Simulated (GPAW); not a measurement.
**How the form of the self-energy moves the gap of MoSe2 (P6_3/mmc)**

Aim: compare treatments of exchange, screening and correlation for the gap of MoSe2 (P6_3/mmc).

Main program and level: GPAW 26.7.0; PBE and many-body steps on it, plane waves.

The database entry behind the starting cell has ideal inner coordinates that were not refined, so it need not match the best structure at ambient conditions.

**1. Starting point**

The structure is hexagonal, space group P6_3/mmc (No. 194). The conventional cell has a = 3.288 Å, b = 3.288 Å, c = 12.900 Å, α = 90.00°, β = 90.00°, γ = 120.00°. Nearest to Mo lie 6 Se at 2.49 Å. Se has 3 Mo at 2.49 Å nearest. Farther neighbours and most contacts between anions are not listed.

Coordinates:

```cif
data_structure
_symmetry_space_group_name_H-M 'P 1'
_symmetry_Int_Tables_number 1
_cell_length_a 3.2880
_cell_length_b 3.2880
_cell_length_c 12.9000
_cell_angle_alpha 90.000
_cell_angle_beta 90.000
_cell_angle_gamma 120.000
_cell_volume 120.78
loop_
_atom_site_label
_atom_site_type_symbol
_atom_site_fract_x
_atom_site_fract_y
_atom_site_fract_z
_atom_site_occupancy
Mo1 Mo 0.33333 0.66667 0.25000 1
Mo2 Mo 0.66667 0.33333 0.75000 1
Se3 Se 0.33333 0.66667 0.62500 1
Se4 Se 0.66667 0.33333 0.12500 1
Se5 Se 0.33333 0.66667 0.87500 1
Se6 Se 0.66667 0.33333 0.37500 1
```

The cell and positions come from the Crystallography Open Database and are kept as given unless a step says otherwise.

**2. Empty states on the mesh, 6×6×1 mesh, 284 bands**

This step: GPAW 26.7.0; DFT, PBE, plane waves, PAW.

The sums over transitions need many empty states on a uniform mesh; this step solves for them.

File run.py:

```python
import json
import numpy as np
from gpaw.mpi import world
from gpaw import GPAW

calc = GPAW('gs.gpw').fixed_density(kpts={'size': (6, 6, 1), 'gamma': True},
    parallel={'domain': 1, 'band': 1},
    txt='nscf.txt')
calc.diagonalize_full_hamiltonian(nbands=284)
calc.write('full.gpw', mode='all')
res = {}
kpts = calc.get_ibz_k_points()
res['kpts'] = kpts
res['eigenvalues'] = [calc.get_eigenvalues(kpt=k) for k in range(len(kpts))]
res['n_electrons'] = calc.get_number_of_electrons()

if world.rank == 0:
    with open('result.json', 'w') as f:
        json.dump(res, f, default=lambda x: x.tolist())
```

Run with:

```bash
$ mpirun -n 7 gpaw python run.py
```

Numbers of over 12 decimals in the logs are rounded to 6 here.

What it wrote:

```text
Diagonalizing LCAO Hamiltonian
Converting LCAO to pw mode
convergence criteria:
- Maximum integral of absolute [eigenst]ate change: 4e-08 eV^2 / valence electron
maximum number of iterations: 100

SCF iterations
|iter     |     time |      energy | eigst |  dens |
|iter:   1|  |             | +0.45 |       |
|iter:   2|  |             | -1.08 |       |
|iter:   3|  |             | -2.23 |       |
[...]
|iter:   8|  |             | -6.57 |       |
|iter:   9|  |             | -7.34 |       |
|iter:  10|  |             | -7.82c|       |
SCF steps: 10
  __  _  _
 | _ |_)|_||  |
 |__||  | ||/\| - 26.7.0

Input parameters:
  mode=PW(ecut=450.000000),
  convergence={'density': 1e-06, 'bands': -3},
  gpts=array([18, 18, 64]),
  kpts=MonkhorstPack(size=(6, 6, 1), gamma=True),
  maxiter=100,
  nbands=35,
  occupations=Occupations(name='fermi-dirac', width=0.001, fixmagmom=False),
  parallel={'domain': 1, 'band': 1},
  xc=XC(name='PBE')
Matrix size: 2625x2625
# Writing to full.gpw (mode='all')
  [... matrices ...]

timing:  # [seconds]
  Total: 13.890  # ━━━━━━━━━━━━━━━━━━━━━━━━━━━━━━━━━━━━━━━━━━━━━━━━━━━━━━━━━━
```

The job ended after 20 s (7 MPI ranks of AMD EPYC 7B13 (Zen 3), shared host; peak memory 4.3 GiB).

Numbers from this step:

```
gap                                                           : 0.8685 eV
k of the valence top                                          : 0, 0, 0
k of the conduction bottom                                    : 0.3333, 0.3333, 0
least direct gap                                              : 1.361 eV
k points computed                                             : 7
lowest point of the top converged band, above the valence top : 83.8958 eV
```

On this mesh the gap is 0.869 eV.

**3. G0W0, Godby-Needs plasmon pole**

Now the one-shot GW correction: screening in the RPA, then the self-energy of the levels asked for.

This step: G0W0 with a vertex from the rALDA kernel on PBE, plane waves, PAW.

File run.py:

```python
import json
import numpy as np
from gpaw.mpi import world
from gpaw.response.g0w0 import G0W0

gw = G0W0('full.gpw',
    filename='gw',
    kpts=[0, 4],
    bands=(24, 28),
    ecut=100,
    nbands=274,
    integrate_gamma='WS',
    ppa=True,
    xc='rALDA',
    fxc_mode=None,
    fxc_modes=['GWP', 'GWS', 'GWG'],
    do_GW_too=True)
gw.calculate()
res = {mode: {k: v for k, v in r.items() if k != 'sigma_eskwn'}
       for mode, r in gw.all_results.items()}

if world.rank == 0:
    with open('result.json', 'w') as f:
        json.dump(res, f, default=lambda x: x.tolist())
```

Run with:

```bash
$ mpirun -n 8 gpaw python run.py
```

What it wrote:

```text
Using integrator: PointIntegrator
FrequencyGridDescriptor(from 0.000+0.000j to 0.000+27.211j eV, 2 points)
Nonperiodic BCs:  [False False False]
Using integrator: PointIntegrator
FrequencyGridDescriptor(from 0.000+0.000j to 0.000+27.211j eV, 2 points)
Nonperiodic BCs:  [False False False]
  ___  _ _ _
 |   || | | |
 | | || | | |
 |__ ||_____|
 |___|

BZ k-points: Symmetries present (total): 12

  [... matrices ...]
36 k-points: 6 x 6 x 1 Monkhorst-Pack grid + [1/12,1/12,0.000000]
7 k-points in the irreducible part of the Brillouin zone
       k-points in crystal coordinates                weights
   0:     0.00000000    0.00000000    0.00000000          1/36
   1:     0.16666667    0.00000000    0.00000000          6/36
   2:     0.33333333   -0.16666667    0.00000000          6/36
   3:     0.33333333    0.00000000    0.00000000          6/36
   4:     0.33333333    0.33333333    0.00000000          2/36
   5:     0.50000000    0.33333333    0.00000000         12/36
   6:     0.50000000    0.50000000    0.00000000          3/36

Distributing spins, k-points and bands (1 x 2 x 4) over 8 processes
Number of blocks: 1

Quasi particle states:
k-points (IBZ indices): [0, 4]
Band range: (24, 28)
  [... matrices ...]
Computational parameters:
Plane wave cut-off: 100 eV
Number of bands: 274
Coulomb cutoff: None
Broadening: 0.1 eV

fxc modes: GW, GWG, GWP, GWS
Kernel: rALDA
Using Godby-Needs plasmon-pole approximation:
  Fitting energy: i*E0, E0 = 1.000 Hartree
Summing all q:

Calculating screened Coulomb potential
No Coulomb truncation
FrequencyGridDescriptor(from 0.000+0.000j to 0.000+27.211j eV, 2 points)
Removing empty qpoint cache files...

Calculating chi0 body with:
    Ground state adapter containing:
    Number of spins: 1
    Number of kpoints: 36
    Number of irreducible kpoints: 7
    Number of completely occupied states: 26
    Number of partially occupied states: 26
    Occupied states memory: 8.2265625 M / cpu

    Linear response parametrization:
    q_c: [1.3877787807814457e-17, 1.3877787807814457e-17, 0.0]
    Number of frequency points: 2
    Planewave cutoff: 100.0
    Number of bands: 274
    Number of planewaves: 291
    Broadening (eta): 1e-06
    comm.size: 8
    kncomm.size: 8
    blockcomm.size: 1

    Memory estimate of potentially large arrays:
        chi0_wGG: 2.584259 M / cpu
Integrating chi0 body.

Symmetries of q_c:
    Direct symmetries (Uq -> q): 12
    Indirect symmetries (TUq -> q): 0
In total 12 allowed symmetries.

  [... matrices ...]
7 groups of equivalent kpoints. 80.555556% reduction.

Integral kind: response function
Integrating chi0 head and wings.

Symmetries of q_c:
    Direct symmetries (Uq -> q): 12
    Indirect symmetries (TUq -> q): 0
In total 12 allowed symmetries.

  [... matrices ...]
7 groups of equivalent kpoints. 80.555556% reduction.

Integral kind: response function wings
Calculating rALDA kernel at 100.0 eV cutoff
q point 0 complete
q point 1 complete
q point 2 complete
q point 3 complete
q point 4 complete
q point 5 complete
q point 6 complete

Calculating chi0 body with:
    Ground state adapter containing:
    Number of spins: 1
[... the further q-points ...]

Results:
f:      Occupation numbers
eps:     KS-eigenvalues [eV]
vxc:     KS vxc [eV]
exx:     Exact exchange [eV]
sigma:   Self-energies [eV]
dsigma:  Self-energy derivatives
Z:       Renormalization factors
qp:      QP-energies [eV]

k-point 0 (0): (0.000, 0.000, 0.000)                GWP
band       f     eps     vxc     exx   sigma  dsigma       Z      qp
                                                                  GWP
  24   1.000   7.571 -15.830 -17.943   1.709  -0.272   0.786   7.253
  25   1.000   8.447 -19.227 -19.626   0.841  -0.297   0.771   8.788
  26   0.000  10.848 -18.266 -13.870  -3.607  -0.284   0.779  11.463
  27   0.000  10.848 -18.266 -13.870  -3.607  -0.284   0.779  11.463
                                                                  GWS
  24   1.000   7.571 -15.830 -17.943   2.061  -0.242   0.805   7.529
  25   1.000   8.447 -19.227 -19.626   1.125  -0.268   0.789   9.019
[...]
GWG
[...]
GW
[...]
k-point 1 (4): (0.333, 0.333, 0.000)                GWP
band       f     eps     vxc     exx   sigma  dsigma       Z      qp
                                                                  GWP
[...]
GWS
[...]
GWG
[...]
GW
[...]
25   1.000   7.955 -19.052 -19.298   0.821  -0.288   0.776   8.402
  26   0.000   9.315 -20.344 -16.059  -3.035  -0.293   0.774  10.282
  27   0.000   9.315 -20.344 -16.059  -3.035  -0.293   0.774  10.282
```

Run time: 12 min. Hardware: 8 MPI ranks; peak memory 17 GiB; 1.6 h of CPU time.

Numbers from this step:

```
gap with the vertex in the polarisability    : 1.426 eV
gap with the vertex in the self-energy       : 1.427 eV
gap with the vertex in both                  : 1.400 eV
G0W0 gap on the points computed              : 1.449 eV
least direct G0W0 gap on the computed points : 1.881 eV
Z at the valence top                         : 0.7790
Z at the conduction bottom                   : 0.7736
starting gap on the mesh                     : 0.8685 eV
k of the valence top                         : 0, 0, 0
k of the conduction bottom                   : 0.3333, 0.3333, 0
```

The gap on the mesh goes from 0.87 eV to 1.45 eV, a correction of +0.58 eV.

**4. G0W0 with rALDA vertex**

run.py, as its differences from that of step 3:

```diff
@@ -9,4 +9,4 @@
     bands=(24, 28),
-    ecut=100,
-    nbands=274,
+    ecut=60,
+    nbands=127,
     integrate_gamma='WS',
@@ -14,5 +14,3 @@
     xc='rALDA',
-    fxc_mode=None,
-    fxc_modes=['GWP', 'GWS', 'GWG'],
-    do_GW_too=True)
+    fxc_mode='GWG')
 gw.calculate()
```

Run with:

```bash
$ mpirun -n 8 gpaw python run.py
```

What it wrote:

```text
Using integrator: PointIntegrator
FrequencyGridDescriptor(from 0.000+0.000j to 0.000+27.211j eV, 2 points)
Nonperiodic BCs:  [False False False]
Using integrator: PointIntegrator
FrequencyGridDescriptor(from 0.000+0.000j to 0.000+27.211j eV, 2 points)
Nonperiodic BCs:  [False False False]
  ___  _ _ _
 |   || | | |
 | | || | | |
 |__ ||_____|
 |___|

BZ k-points: Symmetries present (total): 12

  [... matrices ...]
36 k-points: 6 x 6 x 1 Monkhorst-Pack grid + [1/12,1/12,0.000000]
7 k-points in the irreducible part of the Brillouin zone
       k-points in crystal coordinates                weights
   0:     0.00000000    0.00000000    0.00000000          1/36
   1:     0.16666667    0.00000000    0.00000000          6/36
   2:     0.33333333   -0.16666667    0.00000000          6/36
   3:     0.33333333    0.00000000    0.00000000          6/36
   4:     0.33333333    0.33333333    0.00000000          2/36
   5:     0.50000000    0.33333333    0.00000000         12/36
   6:     0.50000000    0.50000000    0.00000000          3/36

Distributing spins, k-points and bands (1 x 2 x 4) over 8 processes
Number of blocks: 1

Quasi particle states:
k-points (IBZ indices): [0, 4]
Band range: (24, 28)
  [... matrices ...]
Computational parameters:
Plane wave cut-off: 60 eV
Number of bands: 127
Coulomb cutoff: None
Broadening: 0.1 eV

fxc modes: GWG
Kernel: rALDA
Using Godby-Needs plasmon-pole approximation:
  Fitting energy: i*E0, E0 = 1.000 Hartree
Summing all q:

Calculating screened Coulomb potential
No Coulomb truncation
FrequencyGridDescriptor(from 0.000+0.000j to 0.000+27.211j eV, 2 points)
Removing empty qpoint cache files...

Calculating chi0 body with:
    Ground state adapter containing:
    Number of spins: 1
    Number of kpoints: 36
[...]
Number of frequency points: 2
    Planewave cutoff: 60.0
    Number of bands: 127
    Number of planewaves: 125
    Broadening (eta): 1e-06
    comm.size: 8
    kncomm.size: 8
    blockcomm.size: 1

    Memory estimate of potentially large arrays:
        chi0_wGG: 0.476837 M / cpu
Integrating chi0 body.

Symmetries of q_c:
    Direct symmetries (Uq -> q): 12
    Indirect symmetries (TUq -> q): 0
In total 12 allowed symmetries.

  [... matrices ...]
7 groups of equivalent kpoints. 80.555556% reduction.

Integral kind: response function
Integrating chi0 head and wings.

Symmetries of q_c:
    Direct symmetries (Uq -> q): 12
    Indirect symmetries (TUq -> q): 0
In total 12 allowed symmetries.

  [... matrices ...]
7 groups of equivalent kpoints. 80.555556% reduction.

Integral kind: response function wings
Calculating rALDA kernel at 60.0 eV cutoff
q point 0 complete
q point 1 complete
q point 2 complete
q point 3 complete
q point 4 complete
q point 5 complete
q point 6 complete

Calculating chi0 body with:
    Ground state adapter containing:
    Number of spins: 1
[... the further q-points ...]

Results:
f:      Occupation numbers
eps:     KS-eigenvalues [eV]
vxc:     KS vxc [eV]
exx:     Exact exchange [eV]
sigma:   Self-energies [eV]
dsigma:  Self-energy derivatives
Z:       Renormalization factors
qp:      QP-energies [eV]

k-point 0 (0): (0.000, 0.000, 0.000)                GWG
band       f     eps     vxc     exx   sigma  dsigma       Z      qp
                                                                  GWG
  24   1.000   7.571 -15.830 -17.943   2.292  -0.245   0.803   7.714
  25   1.000   8.447 -19.227 -19.626   1.309  -0.272   0.786   9.162
  26   0.000  10.848 -18.266 -13.870  -3.069  -0.258   0.795  11.903
[...]
k-point 1 (4): (0.333, 0.333, 0.000)                GWG
band       f     eps     vxc     exx   sigma  dsigma       Z      qp
                                                                  GWG
[...]
26   0.000   9.315 -20.344 -16.059  -2.708  -0.282   0.780  10.546
  27   0.000   9.315 -20.344 -16.059  -2.708  -0.282   0.780  10.546
```

It took 1.7 min on 8 MPI ranks; peak memory 8.1 GiB; 14 min of CPU time.

Numbers from this step:

- quasiparticle gap on the points computed: 1.384 eV
- least direct quasiparticle gap on the computed points: 1.840 eV
- Z at the valence top: 0.7860
- Z at the conduction bottom: 0.7803
- starting gap on the mesh: 0.8685 eV
- k of the valence top: 0, 0, 0
- k of the conduction bottom: 0.3333, 0.3333, 0

Against G0W0 in GPAW (6×6×1 mesh, 274 bands, screening to 100 eV, Godby-Needs plasmon pole), the gap moves by −0.065 eV.

**5. The runs together**

Times are wall times on 8 MPI ranks of AMD EPYC 7B13 (Zen 3), shared host, good to a factor of about two.

```csv
run,mesh,bands,screening cutoff (eV),DFT gap (eV),gap on the mesh (eV),direct (eV),time
"G0W0, Godby-Needs plasmon pole",6×6×1,274,100,0.869,1.449,1.881,12 min
G0W0 with rALDA vertex,6×6×1,127,60,0.869,1.384,1.840,1.7 min
```

**6. What came out**

* G0W0, Godby-Needs plasmon pole: 1.449 eV
* G0W0 with rALDA vertex: 1.384 eV
* known limits: not at the basis limit; no spin-orbit coupling; coarse k mesh

What this shows: G0W0 with rALDA vertex: −0.065 eV against G0W0, Godby-Needs plasmon pole, at other bands or cutoff, so not like for like. With the rALDA kernel as a vertex the gap is 1.43 eV (in the polarisability), 1.43 eV (in the self-energy) and 1.40 eV (in both), against 1.45 eV without. Bands and cutoff are finite, so the gap is not at the basis limit. The miss can reach some tenths of an eV and take either sign; the mesh is an error of its own. These stock PAW sets were not made for GW; the filled d or f shell of Se lies in the frozen core, which bears on start and correction. In the G0W0 runs levels were corrected at 2 k points alone, so a gap called «on the mesh» is the least over those, and an edge elsewhere would be missed. The 6×6×1 mesh is coarse for this cell, which bears on the long-range parts of exchange and screening. The many-body steps are scalar-relativistic: spin-orbit coupling is not in them.

[Paths, hosts, dates, memory and timing lines, banners, echoed tables and standing remarks are left out of the program output.]

[Logs are printed without paths, hosts, clocks, repeated set-up lines and the standing remarks that a program may print on its own settings, such as how far it seeks lower states.]

[Runs of the session that timed out or met a known fault of the program may be left out.]

[Hosts, paths, dates, database ids (printed as entryN), source tags and the programs' standing remarks are cut or masked in the printed files.]
